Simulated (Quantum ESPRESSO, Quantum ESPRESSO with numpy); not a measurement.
# What limits the mobility in BP, part 2 of 2

Wanted: Fröhlich constants, polaron energies and a first estimate of mobilities in BP.

Quantum ESPRESSO 7.5; DFT LDA, scalar-relativistic, plane waves, GBRV ultrasoft pseudopotentials.

So far, mean eps_0 (ions relaxed, fixed cell): step 6 (dynmat.x) 9.41.

## 8. Models fed with these numbers

The masses and dielectric data now enter closed formulas: Feynman's polaron for polar coupling, and, with the potentials and the stiffness, relaxation times for acoustic, polar and impurity scattering.

This step: DFT LDA, scalar-relativistic, plane waves, GBRV ultrasoft pseudopotentials (Quantum ESPRESSO with numpy post-processing).

This step gave:

```
electron hydrogenic level          : 47.4 meV, effective-mass donor or acceptor, conductivity mass and static constant
electron bohr radius               : 16.2 Å
hole hydrogenic level              : 52.6 meV, effective-mass donor or acceptor, conductivity mass and static constant
hole bohr radius                   : 14.5 Å
Fröhlich estimate of the gap shift : -2 meV, zero-point, weak-coupling estimate
Wannier exciton binding            : 25.6, 24.9 meV, with eps_inf and with eps_static
```

Parabolic valleys; elastic rates added, polar scattering with in-scattering (Rode's ladder). Electrons at 300 K, model:

```
n = N_ionised (cm^-3)  mobility (cm²/Vs)  |S| (uV/K)  conductivity (S/cm)  power factor (uW/cm K²)
              1.00e15               3420        1083                0.547                    0.641
              1.00e16               2790         901                 4.48                     3.63
              1.00e17               1650         735                 26.4                     14.3
              1.00e18                666         571                  107                     34.8
              1.00e19                302         370                  484                     66.3
              1.00e20                232         154                 3720                       88
```

Parabolic valleys; elastic rates added, polar scattering with in-scattering (Rode's ladder). Holes at 300 K, model:

```
n = N_ionised (cm^-3)  mobility (cm²/Vs)  |S| (uV/K)  conductivity (S/cm)  power factor (uW/cm K²)
              1.00e15               3240        1047                0.519                    0.569
              1.00e16               2650         866                 4.25                     3.18
              1.00e17               1560         699                   25                     12.2
              1.00e18                618         537                   99                     28.5
              1.00e19                257         342                  412                     48.2
              1.00e20                152         139                 2440                     47.2
```

Isotropic Froehlich model, one effective LO mode; binding, v, w, mass and radius near 0 K, while the mobility takes v and w at 300 K. Polarons, by row:

```
 carrier  Froehlich alpha  alpha hw (meV)  Feynman binding energy (meV)     v     w  model mass v²/w² (band masses)  radius (Å)  Hellwarth mobility at 300 K (cm²/Vs)
electron          0.00982           0.975                         0.979  2.95  2.95                               1         257                                 29200
    hole           0.0108            1.07                          1.08  2.95  2.95                               1         222                                 23900
```

300 K, model. Mobility against carriers; values in cm²/Vs:

```
carriers (cm^-3)  electron, mobility  hole, mobility
          1.0e15                3420            3240
          1.0e16                2790            2650
          1.0e17                1650            1560
          1.0e18                 666             618
          1.0e19                 302             257
          1.0e20                 232             152
```

Models at n = N_ionised = 1e16 cm^-3; no intervalley or optical deformation scattering. Electron mobility against temperature; values in cm²/Vs:

```
temperature (K)  Hellwarth polaron  acoustic  polar optical  impurity  total
            100              2.4e7     20100          2.2e8     11200   5500
            150              7.5e5     11000          4.9e6     17900   4990
            200              1.4e5      7120          7.2e5     25100   4160
            300              29200      3870          97800     41200   2790
            400              13800      2520          33300     58800   1950
            500               8890      1800          16900     77900   1440
            700               5400      1090           7560     1.2e5    893
```

Models at n = N_ionised = 1e16 cm^-3; no intervalley or optical deformation scattering. Hole mobility against temperature; values in cm²/Vs:

```
temperature (K)  Hellwarth polaron  acoustic  polar optical  impurity  total
            100              2.0e7     19200          1.8e8     10800   5250
            150              6.1e5     10500          4.0e6     17200   4770
            200              1.2e5      6800          5.9e5     24300   3980
            300              23900      3700          79900     39800   2650
            400              11300      2400          27200     57000   1840
            500               7260      1720          13800     75600   1350
            700               4410      1040           6180     1.2e5    835
```

Formulas: α = (e²/4πε₀ħ)(1/ε∞ − 1/ε₀)√(m/2ħω) with the density-of-states mass of one valley; Feynman's variational v and w at temperature (Ōsaka), with Hellwarth's mobility on the conductivity mass; acoustic rate ∝ D² kT g(E)/C; Brooks–Herring impurities; elastic rates added at each energy, and the polar term solved with its in-scattering on Rode's ladder of energies E ± ħω; hydrogenic level 13.6 eV · m/ε₀² on the conductivity mass.

The models took:

| Quantity | Value |
| --- | --- |
| masses from | DFT LDA, scalar-relativistic, plane waves, GBRV ultrasoft pseudopotentials  |
| coupling from | DFT LDA, scalar-relativistic, plane waves, GBRV ultrasoft pseudopotentials  |
| ε∞ | 9.292  |
| ε static | 9.409  |
| LO energy | 99.33 meV, effective (Hellwarth-Biaggio B) |
| longitudinal modulus | 373.7 GPa |
| potential reference | electrostatic potential at the nuclei  |
| electron DOS mass | 0.395 m_e, one valley and band |
| electron conductivity mass | 0.308 m_e |
| electron valleys or bands | 6  |
| electron deformation potential | 8.78 eV (0.5 at least) |
| hole DOS mass | 0.48 m_e, one valley and band |
| hole conductivity mass | 0.342 m_e |
| hole valleys or bands | 3  |
| hole deformation potential | 7.36 eV (0.5 at least) |

## 9. Summary of results

```json
{
  "electron polaron": "α = 0.00982, binding 0.979 meV, Hellwarth mobility (polar modes) 29200 cm²/Vs at 300 K",
  "hole polaron": "α = 0.0108, binding 1.08 meV, Hellwarth mobility (polar modes) 23900 cm²/Vs at 300 K",
  "electron mobility, model, 300 K, 1e17 cm⁻³": "1650 cm²/Vs",
  "hole mobility, model, 300 K, 1e17 cm⁻³": "1560 cm²/Vs",
  "electron hydrogenic level": "47.4 meV, effective-mass donor or acceptor, conductivity mass and static constant",
  "electron bohr radius": "16.2 Å",
  "hole hydrogenic level": "52.6 meV, effective-mass donor or acceptor, conductivity mass and static constant",
  "hole bohr radius": "14.5 Å",
  "Fröhlich estimate of the gap shift": "-2 meV, zero-point, weak-coupling estimate",
  "Wannier exciton binding": "25.6, 24.9 meV, with eps_inf and with eps_static"
}
```

What this shows: Both carriers couple weakly to the polar modes (α under 1), and a band picture holds. Two models stand side by side: the polaron model dresses the carrier and counts polar modes alone, while the relaxation-time model keeps the bare mass and adds acoustic and impurity scattering, so their mobilities need not agree. Hellwarth's formula also reads low where kT is well under the phonon energy, by about 3kT/2ħω. For electrons at 300 K and 1e16 cm⁻³ the acoustic scattering limits the model's mobility. For holes at 300 K and 1e16 cm⁻³ the acoustic scattering limits the model's mobility. These are closed-form models on parabolic, isotropic bands, good for trends. They leave out intervalley, optical deformation and piezoelectric scattering, so where polar coupling is weak the mobilities can be several times too high, for holes up to ten times. Semilocal functionals usually give gaps that are too small, and light masses that are too light along with them. Without spin–orbit coupling the valence top is threefold; the coupling would split off one band and change the heavy-hole masses.

Measured cost of this study's runs, whether or not they are used above (LDA, BP, 2 atoms, cutoff 40 Ry), on shared hosts:

| program | run | k-mesh | hardware | runs | wall time |
| --- | --- | --- | --- | --- | --- |
| Quantum ESPRESSO's pw.x | SCF | 10×10×10 | 4 MPI ranks of Intel Xeon Platinum 8375C at 2.90GHz (Ice Lake) | 1 | 2.4 s |
| Quantum ESPRESSO's pw.x | bands at fixed density | – | 4 MPI ranks of Intel Xeon Platinum 8375C at 2.90GHz (Ice Lake) | 1 | 4.4 s |
| Quantum ESPRESSO's ph.x | phonons by linear response | 10×10×10 | 4 MPI ranks of Intel Xeon Platinum 8375C at 2.90GHz (Ice Lake) | 1 | 11 s |
| Quantum ESPRESSO's dynmat.x | zone-centre modes, IR and Raman | 10×10×10 | 1 thread of Intel Xeon Platinum 8375C at 2.90GHz (Ice Lake) | 2 | 0.56 s each |

Each time is that of one step. Some steps read the files of earlier runs, which need not all be listed here.

[Launcher and loader lines and one remark on files are left out of these logs.]

[Logs are printed without paths, hosts, clocks, repeated set-up lines and the standing remarks that a program may print on its own settings, such as how far it seeks lower states.]

[Hosts, paths, dates, database ids (printed as entryN), source tags and the programs' standing remarks are cut or masked in the printed files.]
